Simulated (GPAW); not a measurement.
# How BaTe absorbs and reflects light

Aim: the dielectric function of BaTe, and the optical constants that follow from it. The cell comes from an older database entry, whose edges can differ from later determinations, mostly by under a per cent.

Calculated with GPAW 26.7.0; DFT, PBE, plane-wave PAW (GPAW data sets), scalar-relativistic, RPA, optical limit.

Most raw output is cut from this account.

The database entry behind the starting cell differs from later determinations by our own check (about 2.5 % short), so it need not match the best structure at ambient conditions.

### 1. The starting structure

Symmetry: Fm-3m, No. 225, cubic system. The conventional cell has a = 6.820 Å, b = 6.820 Å, c = 6.820 Å, α = 90.00°, β = 90.00°, γ = 90.00°. Nearest to Ba lie 6 Te at 3.41 Å. Nearest to Te lie 6 Ba at 3.41 Å. Farther neighbours and most contacts between anions are not listed.

Structure file:

```cif
data_structure
_symmetry_space_group_name_H-M 'Fm-3m'
_symmetry_Int_Tables_number 225
_cell_length_a 6.8200
_cell_length_b 6.8200
_cell_length_c 6.8200
_cell_angle_alpha 90.000
_cell_angle_beta 90.000
_cell_angle_gamma 90.000
_cell_volume 317.21
loop_
_atom_site_label
_atom_site_type_symbol
_atom_site_symmetry_multiplicity
_atom_site_Wyckoff_symbol
_atom_site_fract_x
_atom_site_fract_y
_atom_site_fract_z
_atom_site_occupancy
Ba1 Ba 4 a 0.00000 0.00000 0.00000 1
Te1 Te 4 b 0.50000 0.00000 0.00000 1
```

### 2. Ground state

The self-consistent density comes first; it also tells whether there is a gap, which decides the occupations and the need for a Drude term.

This step: DFT, PBE, plane-wave PAW (GPAW data sets), scalar-relativistic, ground state (GPAW 26.7.0).

Contents of gs.py:

```python
from ase import Atoms
from ase.dft.bandgap import bandgap
from gpaw import GPAW, PW, FermiDirac

atoms = Atoms(['Ba', 'Te'],
              cell=[[0.000000000000, 3.410000000000, 3.410000000000],
                    [3.410000000000, 0.000000000000, 3.410000000000],
                    [3.410000000000, 3.410000000000, 0.000000000000]],
              scaled_positions=[[0.000000000000, 0.000000000000, 0.000000000000],
                                [0.500000000000, 0.500000000000, 0.500000000000]],
              pbc=[True, True, True])
atoms.calc = GPAW(mode=PW(500), xc='PBE', kpts={'size': (6, 6, 6), 'gamma': True},
                  occupations=FermiDirac(0.05), maxiter=150, txt='gs.txt')
print('energy (eV)', atoms.get_potential_energy())
print('Fermi level (eV)', atoms.calc.get_fermi_level())
print('valence electrons', atoms.calc.get_number_of_electrons())
print('gap (eV)', bandgap(atoms.calc, output=None)[0])
print('direct gap (eV)', bandgap(atoms.calc, direct=True, output=None)[0])
atoms.calc.write('gs.gpw')
```

On the command line:

```sh
OMP_NUM_THREADS=1 python gs.py
```

Elapsed: 4.8 s, on 1 thread of Intel Xeon 6975P-C (Granite Rapids), shared host; peak memory 0.15 GiB.

This step gave:

* energy: -8.561 eV
* Fermi energy: 6.298 eV
* gap on the k-mesh: 2.006 eV
* direct gap on the mesh: 2.641 eV
* electrons: 16

There is a gap, 2.01 eV on this mesh (points off the mesh can give less), so no carriers' term is needed.

### 3. Bands for the response

At the fixed density, many empty bands are solved on the mesh of the response, since the spectrum sums over them.

This step: DFT, PBE, plane-wave PAW (GPAW data sets), scalar-relativistic, bands at fixed density (GPAW 26.7.0).

Contents of nscf.py:

```python
from ase.dft.bandgap import bandgap
from gpaw import GPAW, FermiDirac

calc = GPAW('gs.gpw').fixed_density(kpts={'size': (8, 8, 8), 'gamma': True}, nbands=53, convergence={'bands': 47},
                                    occupations=FermiDirac(0.001), txt='nscf.txt')
print('gap (eV)', bandgap(calc, output=None)[0])
print('direct gap (eV)', bandgap(calc, direct=True, output=None)[0])
print('top band over the Fermi level (eV)', min(calc.get_eigenvalues(kpt=k)[46] for k in range(len(calc.get_ibz_k_points()))) - calc.get_fermi_level())
calc.write('full.gpw', mode='all')
```

On the command line:

```sh
OMP_NUM_THREADS=1 python nscf.py
```

The job ended after 50 s (1 thread; peak memory 0.22 GiB).

This step gave:

```
gap on the k-mesh      : 1.355 eV
direct gap on the mesh : 1.726 eV
```

### 4. Dielectric function, RPA

Local fields let the induced charge screen the field inside the cell, which as a rule lowers ε, most along directions where the density is uneven.

This step: DFT, PBE, plane-wave PAW (GPAW data sets), scalar-relativistic, RPA, optical limit (GPAW 26.7.0).

Contents of df.py:

```python
from gpaw.response.df import DielectricFunction

df = DielectricFunction('full.gpw', frequencies={'type': 'nonlinear', 'domega0': 0.03, 'omega2': 8},
                        ecut=50,
                        eta=0.1,
                        nbands=47,
                        txt='df.txt')
for direction in ['x']:
    df.get_dielectric_function(xc='RPA', direction=direction, filename=f'df_{direction}.csv')
```

On the command line:

```sh
OMP_NUM_THREADS=1 python df.py
```

Elapsed: 8.7 s, on 1 thread; peak memory 0.31 GiB.

This step gave:

- electronic dielectric constant ε∞, mean over x, y and z (by symmetry where fewer were run): 5.979
- main peak of Im epsilon, first axis: 5.337 eV
- centre of weight of the strongest loss peak in the window: 11.24 eV

The Im ε, E ∥ x has structure finer than the step of the table below, so its rows give means over 0.5 eV, whole bins alone (the curve runs from 0 to 15.0 eV). Peaks (eV: height): 2.28: 3.68, 3.89: 5.90, 4.38: 6.76, 4.89: 7.56, 5.32: 8.60, 6.18: 7.50.

Values under the direct gap are tails of Lorentzian lines. Im ε, E ∥ x against photon energy; means over each step:

photon energy (eV), Im ε, E ∥ x and a bar:
```
      0.5       0.04 
      1.0       0.10 
      1.5       0.53 ##
      2.0       1.69 #######
      2.5       2.92 ############
      3.0       3.08 ############
      3.5       4.06 ################
      4.0       5.30 #####################
      4.5       5.65 ######################
      5.0       6.72 ###########################
      5.5       7.55 ##############################
      6.0       6.33 #########################
      6.5       6.24 #########################
      7.0       5.35 #####################
      7.5       3.18 #############
      8.0       1.98 ########
      8.5       1.60 ######
      9.0       1.18 #####
      9.5       1.57 ######
     10.0       1.21 #####
     10.5       1.01 ####
     11.0       0.77 ###
     11.5       0.62 ##
     12.0       0.59 ##
     12.5       0.72 ###
     13.0       0.92 ####
     13.5       0.84 ###
     14.0       0.91 ###
     14.5       0.80 ###
```

The Re ε, E ∥ x by photon energy:

```
photon energy (eV)  Re ε, E ∥ x
               0.0         5.98
               0.5         6.07
               1.0         6.37
               1.5         7.20
               2.0         7.00
               2.5         6.99
               3.0         6.90
               3.5         6.75
               4.0         4.96
               4.5         3.98
               5.0         3.14
               5.5         1.85
               6.0         2.16
               6.5       0.0971
               7.0        -1.90
               7.5        -3.30
               8.0        -1.36
               8.5        -1.29
               9.0       -0.410
               9.5        0.244
              10.0       -0.411
              10.5       -0.166
              11.0       -0.136
              11.5        0.296
              12.0        0.627
              12.5        0.758
              13.0        0.725
              13.5        0.667
              14.0        0.642
              14.5        0.805
```

The loss function −Im 1/ε at q → 0, E ∥ x has structure finer than the step of the table below, so its rows give means over 0.5 eV, whole bins alone (the curve runs from 0 to 15.0 eV). Peaks (eV: height): 9.22: 0.961, 11.18: 1.77, 14.31: 0.800.

Values under the direct gap are tails of Lorentzian lines. The loss function −Im 1/ε at q → 0, E ∥ x by energy loss; means over each step:

energy loss (eV), loss function −Im 1/ε at q → 0, E ∥ x and a bar:
```
      0.5       0.00 
      1.0       0.00 
      1.5       0.01 
      2.0       0.03 #
      2.5       0.06 #
      3.0       0.06 #
      3.5       0.06 #
      4.0       0.09 ##
      4.5       0.10 ##
      5.0       0.11 ##
      5.5       0.13 ###
      6.0       0.15 ###
      6.5       0.16 ####
      7.0       0.17 ####
      7.5       0.19 ####
      8.0       0.37 ########
      8.5       0.45 ##########
      9.0       0.76 #################
      9.5       0.65 ###############
     10.0       0.77 #################
     10.5       0.99 ######################
     11.0       1.32 ##############################
     11.5       1.33 ##############################
     12.0       0.90 ####################
     12.5       0.69 ###############
     13.0       0.67 ###############
     13.5       0.70 ################
     14.0       0.73 ################
     14.5       0.68 ###############
```

The reflectivity at normal incidence, E ∥ x has structure finer than the step of the table below, so its rows give means over 0.5 eV, whole bins alone (the curve runs from 0 to 15.0 eV). Peaks (eV: height): 4.38: 29.0, 5.61: 36.7, 7.55: 57.3, 8.52: 43.7, 9.89: 29.9.

Table of reflectivity at normal incidence, E ∥ x by photon energy; means over each step:

```
photon energy (eV)  reflectivity at normal incidence, E ∥ x (%)
               0.5                                         17.9
               1.0                                         18.7
               1.5                                         21.0
               2.0                                         22.4
               2.5                                         22.1
               3.0                                         22.5
               3.5                                         24.6
               4.0                                         25.7
               4.5                                         26.3
               5.0                                         28.9
               5.5                                         34.1
               6.0                                         30.3
               6.5                                         35.5
               7.0                                         40.9
               7.5                                         50.6
               8.0                                         38.3
               8.5                                         38.1
               9.0                                         26.5
               9.5                                         17.6
              10.0                                         26.3
              10.5                                         19.7
              11.0                                         19.0
              11.5                                         9.60
              12.0                                         4.59
              12.5                                         3.92
              13.0                                         5.49
              13.5                                         5.04
              14.0                                         5.95
              14.5                                         4.52
```

The refractive index n and extinction k by photon energy:

```csv
photon energy (eV),n,k
0.0,2.45,0
0.5,2.46,0.00728
1.0,2.52,0.0187
1.5,2.68,0.0664
2.0,2.66,0.242
2.5,2.69,0.515
3.0,2.71,0.676
3.5,2.71,0.763
4.0,2.48,1.10
4.5,2.29,1.12
5.0,2.26,1.40
5.5,2.23,1.76
6.0,2.12,1.53
6.5,1.77,1.74
7.0,1.35,1.93
7.5,0.801,1.99
8.0,0.759,1.39
8.5,0.591,1.28
9.0,0.670,0.927
9.5,0.995,0.864
10.0,0.619,0.891
10.5,0.656,0.772
11.0,0.587,0.693
11.5,0.720,0.471
12.0,0.864,0.345
12.5,0.947,0.373
13.0,0.999,0.521
13.5,0.923,0.429
14.0,0.939,0.490
14.5,0.974,0.380
```

At chosen wavelengths:

```csv
wavelength (nm),n,k,R (%),1/α
1064,2.56,0.026,19.2,3.3 µm
633,2.63,0.286,20.7,176 nm
532,2.64,0.633,22.6,67 nm
450,2.57,0.475,20.7,75 nm
405,2.63,0.688,22.9,47 nm
365,2.74,0.698,24.3,42 nm
308,2.45,1.069,24.8,23 nm
```

Below the direct gap, k and the depth come from the tails of the Lorentzian lines, not from transitions.

Rows near the edge hang on the gap, which this functional as a rule makes too small, and phonon-assisted absorption is left out.

### 5. What came out

```json
{
 "electronic dielectric constant ε∞, mean over x, y and z (by symmetry where fewer were run) (RPA)": "5.98",
 "main peak of Im epsilon, first axis": "5.34 eV",
 "centre of weight of the strongest loss peak in the window, first axis": "11.2 eV"
}
```

In words: At this level (PBE, RPA) BaTe has ε∞ = 5.98 and n = 2.49 at 1550 nm, and Im ε peaks at 5.3 eV. On the mesh the gap is 1.35 eV and the least direct gap 1.73 eV, so on this mesh the band edges lie at different points. Local fields change the static value along x from 7.04 to 5.98 (-15 %). Distinct maxima of Im ε, read by a parabola through the highest points, lie at 4.38 eV (6.8), 4.88 eV (7.6), 5.34 eV (8.7) and 6.19 eV (7.5). Excitons and phonon-assisted transitions are missing; PBE gaps are as a rule too small, which pulls the onset down and ε∞ up. Spin-orbit coupling is left out although heavy atoms are present. The sum runs over mesh points, so small or evenly spaced maxima can still be ripples of the mesh.

[Machine, clock and banner lines and Python warnings are left out of the logs.]

[Logs are printed without paths, hosts, clocks, repeated set-up lines and the standing remarks that a program may print on its own settings, such as how far it seeks lower states.]

[Hosts, paths, dates, database ids (printed as entryN), source tags and the programs' standing remarks are cut or masked in the printed files.]
